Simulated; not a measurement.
## Angle-resolved view of the (110) face of fcc Al (12-atom slab)

Wanted: the bands by layer, the work function or ionisation potential, and valence spectra of the (110) face of fcc Al (12-atom slab).

Measurements to set the runs against:
- Work function, clean Al(110): 4.28 eV (quoted literature experimental value). Quoted in “Microstructure, Corrosion and Mechanical Properties of TiC Particles/Al-5Mg Composite Fillers for Tungsten Arc Welding of 5083 Aluminum Alloy”, 2019, pmc:6766326.

Calculated with an electronic-structure code; DFT, PBEsol, plane-wave PAW, default files, scalar-relativistic.

**1. The structure**

The cell holds 12 atoms: 12 Al. Cell: a = 4.050 Å, b = 2.864 Å, c = 31.749 Å, α = 90.0°, β = 90.0°, γ = 90.0°. It derives from Al. How the cell was made: stoichiometric; both faces alike. Regions: L1, 1 atom (1 Al); L2, 1 atom (1 Al); L3, 1 atom (1 Al); mid, 2 atoms (2 Al); rest, 7 atoms (7 Al). Vacuum lies along c.

**2. Relaxation**

The cut or typed positions aren't at rest, and spectra shift with geometry, so the relaxation comes first. 4 atoms are held to stand for the bulk.

input.yaml reads:

```yaml
crystal:
  lattice:
    - [4.04961, 0.0, 0.0]
    - [0.0, 2.8635066922, 0.0]
    - [0.0, 0.0, 31.7492868069]
  atoms:
    - { symbol: Al, position: [1.0, 0.0, 0.748025836] }
    - { symbol: Al, position: [0.5, 0.5, 0.702930229] }
    - { symbol: Al, position: [1.0, 0.0, 0.657834623] }
    - { symbol: Al, position: [0.5, 0.5, 0.612739016] }
    - { symbol: Al, position: [1.0, 0.0, 0.56764341] }
    - { symbol: Al, position: [0.5, 0.5, 0.522547803] }
    - { symbol: Al, position: [1.0, 0.0, 0.477452197] }
    - { symbol: Al, position: [0.5, 0.5, 0.43235659] }
    - { symbol: Al, position: [1.0, 0.0, 0.387260984] }
    - { symbol: Al, position: [0.5, 0.5, 0.342165377] }
    - { symbol: Al, position: [1.0, 0.0, 0.297069771] }
    - { symbol: Al, position: [0.5, 0.5, 0.251974164] }
kpoints:
  mp_grid: { grid: [8, 10, 1] }
scf:
  occupations: { method: fermi_dirac, width: 0.05 }
  n_extra_bands: 11
hamiltonian:
  xc: pbesol
  pseudopotentials: { kind: paw }
output:
  forces: true
  write_potential: true
  volumetric_format: []
relax:
  f_tol: 0.03
  max_steps: 45
  constraints: [{ sites: [4, 5, 6, 7] }]
```

Launch:

```bash
$ dft run input.yaml --threads 4 --pin off --max-ram 10240MiB --backend cpu --events-out ev --progress --plain --runs-dir out
```

Numbers of over 12 decimals in the logs are rounded to 6 here.

What it wrote:

```text
scf.n_extra_bands = 11 over 18 filled bands (N_el = 36.0): the run solves 29 bands
Engine: dft, x86_64-unknown-linux-gnu
Pseudopotentials: kind: paw
Pseudopotential: Al, paw, valence charge 3, recommended cutoff 420 eV (normal), Al.paw
Functional definition: PBEsol
  exchange = pbesol_x
  correlation = pbesol_c
Crystal: 12 atoms, lattice volume = 368.167 Å³
Basis set: ecut = 420 eV, 7227 PW (Γ), exchange–correlation on 60×40×432 points (8 copies of the dense FFT grid, shifted against one another)
Bands: 29, of which v1, the nominal top of the filled ones, is band 18 counted from 1 (17 counted from 0)
Symmetry: 8 space group operations
Space group: Pmmn (ITA 59), of the structure as read, at distance tolerance 7.2e-5 Å
k-points: 30 of 80
Non-local potential: Al, projectors of the file, l = 0: 2, l = 1: 2, l = 2: 1
PAW form: soft (Blöchl's): semilocal exchange-correlation on the pseudo side does not see the compensation charge
PAW frozen core: Al, regenerated for the run's functional, and the local potential with it (the file was generated under x = pbe(κ = 0.804, μ = 0.219515), c = pbe(β = 0.066725))
PAW one-centre angular grid: Al, 110 points (default); XC on 64 Gauss nodes
Initial density: superposition of atomic densities (neutral atoms: chi_scale 0, normalization atom), corrected by the library's trained network
Initial wavefunctions: pseudopotential atomic-orbital guess
Functional: x = pbesol(κ = 0.804, μ = 0.123457), c = pbesol(β = 0.046)
SCF iter   1: F=—  HF=-6292.843627 eV  |F-HF|=—  |Δ(HF+E_count)|=         —  Δρ=1.23e-3  dr2=2.32e-2  ethr=1.77e-3  ⟨swp⟩=11.1  Hψ=5932  notcnv=0  defer=16
preconditioner: auto → LDOS  [metal: Δε(μ)=0.031 eV  Ē_g=6.373 eV  σ=0.050 eV  W_gap=0.15  n_scr=40 (ndim 8)  ℏωp=11.6 eV  f_vac=0.371  D(μ)=6.25/eV (n_scr^D=34)  β→1.0]
SCF iter   2: F=—  HF=-6292.843593 eV  |F-HF|=—  |Δ(HF+E_count)|=   3.34e-5  Δρ=4.16e-4  dr2=1.32e-3  ethr=6.44e-5  ⟨swp⟩=2.9  Hψ=1780  notcnv=0  defer=52
SCF iter   3: F=—  HF=-6292.843754 eV  |F-HF|=—  |Δ(HF+E_count)|=   1.60e-4  Δρ=1.38e-4  dr2=3.73e-4  ethr=3.68e-6  ⟨swp⟩=2.2  Hψ=1383  notcnv=0  defer=52
iter 4 did not close the SCF: its close was put off for the readings that it lacked (scf_convergence_deferred on its scf_iter line)
SCF iter   4: F=-6292.843722 eV  HF=-6292.843732 eV  |F-HF|=9.42e-6  |Δ(HF+E_count)|=   2.19e-5  Δρ=3.74e-5  dr2=1.88e-5  ethr=1.04e-6  ⟨swp⟩=2.2  Hψ=1192  notcnv=0  defer=52
iter 5 did not close the SCF: its close was put off for the readings that it lacked (scf_convergence_deferred on its scf_iter line)
SCF iter   5: F=-6292.843732 eV  HF=-6292.843732 eV  |F-HF|=2.39e-7  |Δ(HF+E_count)|=   5.86e-7  Δρ=7.57e-6  dr2=8.24e-7  ethr=5.21e-8  ⟨swp⟩=2.4  Hψ=1333  notcnv=0  defer=52
SCF iter   6: F=-6292.843732 eV  HF=-6292.843732 eV  |F-HF|=3.80e-9  |Δ(HF+E_count)|=   2.04e-7  Δρ=1.95e-6  dr2=3.39e-8  ethr=2.29e-9  ⟨swp⟩=9.5  Hψ=6789  notcnv=0
SCF 1 converged in 6 iterations: F = -6292.843732 eV  dr2 = 3.39e-8
  greatest PAW one-centre occupation: 0.485 electrons in one spin orbital (limit 2), on the Al atom at site 11 (counted from 0), in its partial waves of l = 0
relax step   1: F+E_penalty+E_count = -6292.84373247 eV  Δ(F+E_penalty+E_count) = +0.000e0 eV  max|allowed force component| = 3.272e-1 eV/Å  Δτ_max = 0.0000 Å  (6 SCF iters, dr2 threshold 2.25e-5 eV, accepted)
Initial density: handed on by an earlier stage of this run
Initial wavefunctions: those handed on with the density
iter 1 solved again at ethr=2.00e-4 eV; its pass at ethr=3.10e-3 eV (dr2=7.20e-2 eV) is discarded
SCF iter   1: F=—  HF=-6292.902891 eV  |F-HF|=—  |Δ(HF+E_count)|=         —  Δρ=1.75e-3  dr2=9.76e-2  ethr=2.00e-4  ⟨swp⟩=2.2  Hψ=4040  notcnv=0  defer=61
eigensolver tolerance schedule calibrated: the retry pair's looser diagonalisation under-reported the residual by θ = 0.26 (0.22/decade); ethr = c·dr2/N_el runs at the constant in force after the calibration composes with the one it found (an armed cap, an earlier calibration), c = 2.1e-2
preconditioner: auto → LDOS  [metal: Δε(μ)=0.043 eV  Ē_g=6.420 eV  σ=0.050 eV  W_gap=0.21  n_scr=40 (ndim 8)  ℏωp=11.6 eV  f_vac=0.376  D(μ)=5.74/eV (n_scr^D=30)  β→1.0]
SCF iter   2: F=—  HF=-6292.893514 eV  |F-HF|=—  |Δ(HF+E_count)|=   9.38e-3  Δρ=9.25e-4  dr2=7.23e-3  ethr=5.58e-5  ⟨swp⟩=2.4  Hψ=1661  notcnv=0  defer=61
SCF iter   3: F=—  HF=-6292.892596 eV  |F-HF|=—  |Δ(HF+E_count)|=   9.18e-4  Δρ=1.85e-4  dr2=1.17e-3  ethr=4.14e-6  ⟨swp⟩=2.5  Hψ=1607  notcnv=0  defer=61
SCF iter   4: F=—  HF=-6292.892585 eV  |F-HF|=—  |Δ(HF+E_count)|=   1.09e-5  Δρ=4.20e-5  dr2=6.94e-5  ethr=6.66e-7  ⟨swp⟩=2.5  Hψ=1458  notcnv=0  defer=61
SCF iter   5: F=-6292.892579 eV  HF=-6292.892581 eV  |F-HF|=1.53e-6  |Δ(HF+E_count)|=   4.02e-6  Δρ=8.53e-6  dr2=2.11e-6  ethr=3.83e-9  ⟨swp⟩=12.5  Hψ=7357  notcnv=0
SCF 2 converged in 5 iterations: F = -6292.892579 eV  dr2 = 2.11e-6
  Residual-converged pass: ⟨swp⟩=1.1  Hψ=993  notcnv=0  max |occ|·‖R‖ = 7.1e-9 eV (tolerance 1.0e-8 eV)  dr2=2.11e-6  dr2_onsite=3.79e-9  max |Δocc| = 3.6e-10
  greatest PAW one-centre occupation: 0.479 electrons in one spin orbital (limit 2), on the Al atom at site 11 (counted from 0), in its partial waves of l = 0
relax step   2: F+E_penalty+E_count = -6292.89257942 eV  Δ(F+E_penalty+E_count) = -4.885e-2 eV  max|allowed force component| = 8.180e-2 eV/Å  Δτ_max = 0.1167 Å  (5 SCF iters, dr2 threshold 6.69e-6 eV, accepted)
SCF iter   1: F=—  HF=-6292.895018 eV  |F-HF|=—  |Δ(HF+E_count)|=         —  Δρ=4.09e-4  dr2=3.92e-3  ethr=9.80e-5  ⟨swp⟩=2.1  Hψ=2101  notcnv=0  defer=68
preconditioner: auto → LDOS  [metal: Δε(μ)=0.045 eV  Ē_g=6.410 eV  σ=0.050 eV  W_gap=0.22  n_scr=40 (ndim 8)  ℏωp=11.6 eV  f_vac=0.375  D(μ)=6.08/eV (n_scr^D=30)  β→1.0]
SCF iter   2: F=—  HF=-6292.894330 eV  |F-HF|=—  |Δ(HF+E_count)|=   6.87e-4  Δρ=1.84e-4  dr2=3.30e-4  ethr=1.09e-5  ⟨swp⟩=2.6  Hψ=1538  notcnv=0  defer=68
SCF iter   3: F=—  HF=-6292.894331 eV  |F-HF|=—  |Δ(HF+E_count)|=   6.38e-7  Δρ=3.68e-5  dr2=3.42e-5  ethr=9.18e-7  ⟨swp⟩=2.4  Hψ=1383  notcnv=0  defer=68
SCF iter   4: F=—  HF=-6292.894445 eV  |F-HF|=—  |Δ(HF+E_count)|=   1.14e-4  Δρ=1.15e-5  dr2=3.69e-6  ethr=9.49e-8  ⟨swp⟩=2.1  Hψ=1231  notcnv=0  defer=68
SCF iter   5: F=-6292.894444 eV  HF=-6292.894444 eV  |F-HF|=4.34e-8  |Δ(HF+E_count)|=   3.47e-7  Δρ=1.84e-6  dr2=7.61e-8  ethr=2.78e-10  ⟨swp⟩=10.2  Hψ=6990  notcnv=0
SCF 3 converged in 5 iterations: F = -6292.894444 eV  dr2 = 7.61e-8
relax step   3: F+E_penalty+E_count = -6292.89444418 eV  Δ(F+E_penalty+E_count) = -1.865e-3 eV  max|allowed force component| = 1.814e-2 eV/Å  Δτ_max = 0.0169 Å  (5 SCF iters, accepted)
NSCF: frozen V_eff on 30 k-points
the search or the solves at the SCF's close seem to have found levels that the self-consistency loop had missed (the run counts 1). By its estimate they hold under 1e-12 electrons; where the run keeps them, the occupations were computed again with them
WARN: The input density's exchange-correlation potential varies sharply where the density is thin. Do not read a vacuum level from v_tot or v_xc, or from such a field of the output density. On a cell that repeats whose density bears no net charge and no dipole along the vacuum's axis use v_es (v_loc + v_h of the components); under efield.dipole_correction with no amplitude use v_es + v_field, which holds any external [...]
SCF converged after 5 iterations
Free energy (F): -6292.894444 eV
Harris-Foulkes:  -6292.894444 eV  (|F-HF|=4.34e-8)
Internal energy: -6292.845081 eV  (E = F + TS)
E sigma→0 (E₀):  -6292.869762 eV
Entropy (-TS):   -0.049364 eV (-4.114 meV/atom)
Fermi energy:    2.434018 eV
--- Per-component energies (eV) ---
  E_band       = -67.938996
  E_kinetic    = 267.233005
  E_local      = -11175.137453  (includes V_loc(G=0)·N_el)
  E_nonlocal   = 125.292621
  E_hartree    = 5551.050434
  E_xc         = -468.527847
  E_vxc        = -344.231340  (∫ρ·V_xc dr)
  E_paw        = -5456.265440  (= ΣΔE_a)
  E_vpaw       = -43.186871  (= ΣTr[D̂ρ^β])
  E_aug_tail   = -0.000030  (compensation charges beyond the density's cutoff)
  E_ewald      = 4863.279961
  E_core_change = 0.229668  (= ΣΔE_core)
  E_smearing   = -0.049364  (= −TS)
  E_closure    = 0.000000  (closes the sum)
  Σ components = -6292.894444   (vs F -6292.894444, Δ=0.00e0)
--- Forces (eV/Å), atoms counted from 1 ---
  atom   1  Al     0.00000000     0.00000000    -0.00386535
  atom   2  Al     0.00000000     0.00000000    -0.01193812
  atom   3  Al     0.00000000     0.00000000     0.01814207
  atom   4  Al     0.00000000     0.00000000     0.01504621
  atom   5  Al     0.00000000     0.00000000    -0.08078550
  atom   6  Al     0.00000000     0.00000000    -0.02071000
  atom   7  Al     0.00000000     0.00000000     0.02071000
  atom   8  Al     0.00000000     0.00000000     0.08078550
  atom   9  Al     0.00000000     0.00000000    -0.01504621
  atom  10  Al     0.00000000     0.00000000    -0.01814207
  atom  11  Al     0.00000000     0.00000000     0.01193812
  atom  12  Al     0.00000000     0.00000000     0.00386535
  max |Σ_I F_I| component: 8.67e-19 eV/Å
--- Band table (eV; the first three rows and the last of 30) ---
  k-point 0: bands = [... 14 lower, 1.1362, 1.2157, 1.7937, 1.9973, 2.3991, 2.9033, 3.1776, 3.5590, ... 7 higher]
  k-point 1: bands = [... 14 lower, 1.2942, 1.3880, 1.9615, 2.1622, 2.5566, 3.0380, 3.3427, 3.7142, ... 7 higher]
  k-point 2: bands = [... 14 lower, 1.7536, 1.8555, 2.4080, 2.5343, 2.5760, 2.6570, 3.1602, 3.6306, ... 7 higher]
  k-point 29: bands = [... 14 lower, -0.2679, -0.2679, 0.3087, 0.3087, 0.6744, 0.6744, 1.3457, 1.3457, ... 7 higher]
--- Relaxed structure (3 steps of the walk, 3 accepted, 0 SCFs on fresh bases) ---
  F+E_penalty+E_count = -6292.89444418 eV   max|allowed force component| = 1.814e-2 eV/Å
  atoms:
    - { symbol: Al, position: [1.0, 0.0, 0.744420] }
    - { symbol: Al, position: [0.5, 0.5, 0.704384] }
    - { symbol: Al, position: [1.0, 0.0, 0.657151] }
    - { symbol: Al, position: [0.5, 0.5, 0.613178] }
    - { symbol: Al, position: [1.0, 0.0, 0.56764341] }
    - { symbol: Al, position: [0.5, 0.5, 0.522547803] }
    - { symbol: Al, position: [1.0, 0.0, 0.477452197] }
    - { symbol: Al, position: [0.5, 0.5, 0.43235659] }
    - { symbol: Al, position: [1.0, 0, 0.386822] }
    - { symbol: Al, position: [0.5, 0.5, 0.342849] }
    - { symbol: Al, position: [1.0, 0, 0.295616] }
    - { symbol: Al, position: [0.5, 0.5, 0.255580] }
```

Wall time 30 s (4 threads of AMD EPYC 7R13 (Zen 3), shared host); peak memory 0.88 GiB; 1.7 min of CPU time.

The steps of the relaxation:

| step | energy less that of the first step (eV) | largest force component (eV/Å) |
| --- | --- | --- |
| 1 | 0.0000 | 0.3272 |
| 2 | -0.0488 | 0.0818 |
| 3 | -0.0507 | 0.0181 |

The run keeps the 8 symmetry operations that it works with, so distortions that break them were not tested.

The atoms that moved most (Å):

| atom | dx | dy | dz | length |
| --- | --- | --- | --- | --- |
| Al1 | 0.000 | 0.000 | -0.114 | 0.114 |
| Al12 | 0.000 | 0.000 | 0.114 | 0.114 |
| Al2 | 0.000 | 0.000 | 0.046 | 0.046 |
| Al11 | 0.000 | 0.000 | -0.046 | 0.046 |
| Al3 | 0.000 | 0.000 | -0.022 | 0.022 |
| Al10 | 0.000 | 0.000 | 0.022 | 0.022 |
| Al4 | 0.000 | 0.000 | 0.014 | 0.014 |
| Al9 | 0.000 | 0.000 | -0.014 | 0.014 |

This step gave:

- free energy: -6292.8944 eV
- energy at zero smearing: -6292.8698 eV
- smearing term TS: 0.04936 eV
- Fermi energy: 2.434 eV
- symmetry operations: 8
- work function, upper face: 4.060 eV
- work function, lower face: 4.060 eV

The relaxation ends 4.2 meV an atom lower, with a largest force component of 0.018 eV/Å on the free atoms.

**3. Layer-resolved bands, DOS and potential**

The main run: bands along the zone's path, each state's share in the top and middle regions, the DOS and the planar potential.

input.yaml reads:

```yaml
crystal:
  lattice:
    - [4.04961, 0.0, 0.0]
    - [0.0, 2.8635066922, 0.0]
    - [0.0, 0.0, 31.7492868069]
  atoms:
    - { symbol: Al, position: [1.0, 0.0, 0.7444197556] }
    - { symbol: Al, position: [0.5, 0.5, 0.7043843988] }
    - { symbol: Al, position: [1.0, 0.0, 0.6571509471] }
    - { symbol: Al, position: [0.5, 0.5, 0.6131783168] }
    - { symbol: Al, position: [1.0, 0.0, 0.56764341] }
    - { symbol: Al, position: [0.5, 0.5, 0.522547803] }
    - { symbol: Al, position: [1.0, 0.0, 0.477452197] }
    - { symbol: Al, position: [0.5, 0.5, 0.43235659] }
    - { symbol: Al, position: [1.0, 0.0, 0.3868216832] }
    - { symbol: Al, position: [0.5, 0.5, 0.3428490529] }
    - { symbol: Al, position: [1.0, 0.0, 0.2956156012] }
    - { symbol: Al, position: [0.5, 0.5, 0.2555802444] }
kpoints:
  mp_grid: { grid: [10, 14, 1] }
scf:
  occupations: { method: fermi_dirac, width: 0.05 }
  n_extra_bands: 13
hamiltonian:
  xc: pbesol
  pseudopotentials: { kind: paw }
output:
  forces: true
  write_potential: true
  volumetric_format: []
  efg: { contact_densities: true }
  dos:
    projected: true
    de: 0.05
    e_range: [-30, 12]
    method: { smearing: { sigma: 0.15, scheme: gaussian } }
  eigenstates:
    kpoints:
      - [0.5, 0.0, 0.0]
      - [0.4375, 0.0, 0.0]
      - [0.375, 0.0, 0.0]
      - [0.3125, 0.0, 0.0]
      - [0.25, 0.0, 0.0]
      - [0.1875, 0.0, 0.0]
      # [... 28 more points ...]
      - [0.5, 0.1, 0.0]
      - [0.5, 0.05, 0.0]
    e_range: [-8.0, 4.0]
    unfold:
      supercell_matrix: [[1, 0, 0], [0, 1, 0], [0, 0, 1]]
      layers:
        axis: 3
        edges: [0.129593, 0.319233, 0.436346, 0.563654, 0.680766, 0.870406]
```

What it wrote:

```text
[...]
Crystal: 12 atoms, lattice volume = 368.167 Å³
Basis set: ecut = 420 eV, 7227 PW (Γ), exchange–correlation on 60×40×432 points (8 copies of the dense FFT grid, shifted against one another)
Bands: 31, of which v1, the nominal top of the filled ones, is band 18 counted from 1 (17 counted from 0)
Symmetry: 8 space group operations
[...]
k-points: 48 of 140
[...]
SCF iter   1: F=—  HF=-6292.871558 eV  |F-HF|=—  |Δ(HF+E_count)|=         —  Δρ=1.07e-3  dr2=1.26e-2  ethr=1.77e-3  ⟨swp⟩=10.9  Hψ=10107  notcnv=0  defer=49
[...]
SCF iter   6: F=-6292.873477 eV  HF=-6292.873477 eV  |F-HF|=7.95e-9  |Δ(HF+E_count)|=   9.86e-8  Δρ=7.74e-7  dr2=4.51e-9  ethr=2.78e-10  ⟨swp⟩=26.4  Hψ=14055  notcnv=0
SCF 1 converged in 6 iterations: F = -6292.873477 eV  dr2 = 4.51e-9
[...]
NSCF: frozen V_eff on 36 k-points
WARN: The output density's exchange-correlation potential varies sharply where the density is thin. Do not read a vacuum level from v_tot or v_xc, or from such a field of the output density. On a cell that repeats whose density bears no net charge and no dipole along the vacuum's axis use v_es (v_loc + v_h of the components); under efield.dipole_correction with no amplitude use v_es + v_field, which holds any externa [...]
SCF converged after 6 iterations
Free energy (F): -6292.873477 eV
[...]
Internal energy: -6292.826737 eV  (E = F + TS)
E sigma→0 (E₀):  -6292.850107 eV
Entropy (-TS):   -0.046740 eV (-3.895 meV/atom)
Fermi energy:    2.408325 eV
[...]
--- Forces (eV/Å), atoms counted from 1 ---
  atom   1  Al     0.00000000     0.00000000     0.00549950
  atom   2  Al     0.00000000     0.00000000    -0.07033056
  atom   3  Al     0.00000000     0.00000000    -0.01684132
  atom   4  Al     0.00000000     0.00000000     0.00735491
  atom   5  Al     0.00000000     0.00000000    -0.04652187
  atom   6  Al     0.00000000     0.00000000    -0.01607327
  atom   7  Al     0.00000000     0.00000000     0.01607327
  atom   8  Al     0.00000000     0.00000000     0.04652187
  atom   9  Al     0.00000000     0.00000000    -0.00735491
  atom  10  Al     0.00000000     0.00000000     0.01684132
  atom  11  Al     0.00000000     0.00000000     0.07033056
  atom  12  Al     0.00000000     0.00000000    -0.00549950
  max |Σ_I F_I| component: 7.81e-18 eV/Å
--- PAW observables at the nuclei: V_zz in 10²¹ V/m², potentials from the cell's mean, atoms counted from 1 ---
  atom   1  Al V_zz =    +1.120568   η = 0.4855   by run symmetry: allowed
            electrostatic potential = -1223.035696 V   contact ρ = 10048.204527 e/Å³
  atom   2  Al V_zz =    -0.750540   η = 0.8494   by run symmetry: allowed
            electrostatic potential = -1223.050198 V   contact ρ = 10045.805555 e/Å³
  atom   3  Al V_zz =    -0.687213   η = 0.0991   by run symmetry: allowed
            electrostatic potential = -1223.119536 V   contact ρ = 10045.465021 e/Å³
  atom   4  Al V_zz =    +0.221718   η = 0.5514   by run symmetry: allowed
            electrostatic potential = -1223.088637 V   contact ρ = 10045.426295 e/Å³
  atom   5  Al V_zz =    -0.070968   η = 0.0406   by run symmetry: allowed
            electrostatic potential = -1223.062359 V   contact ρ = 10045.491183 e/Å³
  atom   6  Al V_zz =    +0.202127   η = 0.1389   by run symmetry: allowed
            electrostatic potential = -1223.060516 V   contact ρ = 10045.531708 e/Å³
  atom   7  Al V_zz =    +0.202127   η = 0.1389   by run symmetry: allowed
            electrostatic potential = -1223.060516 V   contact ρ = 10045.531708 e/Å³
  atom   8  Al V_zz =    -0.070968   η = 0.0406   by run symmetry: allowed
            electrostatic potential = -1223.062359 V   contact ρ = 10045.491183 e/Å³
  atom   9  Al V_zz =    +0.221718   η = 0.5514   by run symmetry: allowed
            electrostatic potential = -1223.088637 V   contact ρ = 10045.426295 e/Å³
  atom  10  Al V_zz =    -0.687213   η = 0.0991   by run symmetry: allowed
            electrostatic potential = -1223.119536 V   contact ρ = 10045.465021 e/Å³
  atom  11  Al V_zz =    -0.750540   η = 0.8494   by run symmetry: allowed
            electrostatic potential = -1223.050198 V   contact ρ = 10045.805555 e/Å³
  atom  12  Al V_zz =    +1.120568   η = 0.4855   by run symmetry: allowed
            electrostatic potential = -1223.035696 V   contact ρ = 10048.204527 e/Å³
--- Band table (eV; the first three rows and the last of 48) ---
  k-point 0: bands = [... 14 lower, 1.1345, 1.2205, 1.7874, 1.9956, 2.3911, 2.9049, 3.1727, 3.5573, ... 9 higher]
  k-point 1: bands = [... 14 lower, 1.2157, 1.3087, 1.8735, 2.0798, 2.4728, 2.9764, 3.2570, 3.6377, ... 9 higher]
  k-point 2: bands = [... 14 lower, 1.4502, 1.5684, 2.1249, 2.3322, 2.6955, 3.1430, 3.5098, 3.8095, ... 9 higher]
  k-point 47: bands = [... 14 lower, -0.2690, -0.2690, 0.3066, 0.3066, 0.6762, 0.6762, 1.3418, 1.3418, ... 9 higher]
```

Run time: 26 s. Hardware: 4 threads; peak memory 1 GiB.

The column dr2 measures how far the density is from self-consistency, as an energy; F and HF (Harris–Foulkes) agree once it is small.

Numbers from this step:

```yaml
free_energy: -6292.8735 eV
energy_at_zero_smearing: -6292.8501 eV
smearing_term_ts: 0.04674 eV
fermi_energy: 2.408 eV
zero_of_energy: Fermi level
share_of_occupied_states_in_no_projected_shell: 0.0152 of the occupied states in the window
dos_at_the_fermi_level: 5.768 states/eV/cell
work_function_upper_face: 4.090 eV
work_function_lower_face: 4.090 eV
```

(Continued in part 2 of 3.)

[Logs are printed without paths, hosts, clocks, repeated set-up lines and the standing remarks that a program may print on its own settings, such as how far it seeks lower states.]

[Hosts, paths, dates, database ids (printed as entryN), source tags and the programs' standing remarks are cut or masked in the printed files.]

[Maps of the electrostatic potential energy from the program leave out the sawtooth potential of an applied field or a dipole correction, so their vacuum need not be flat; work functions include it.]
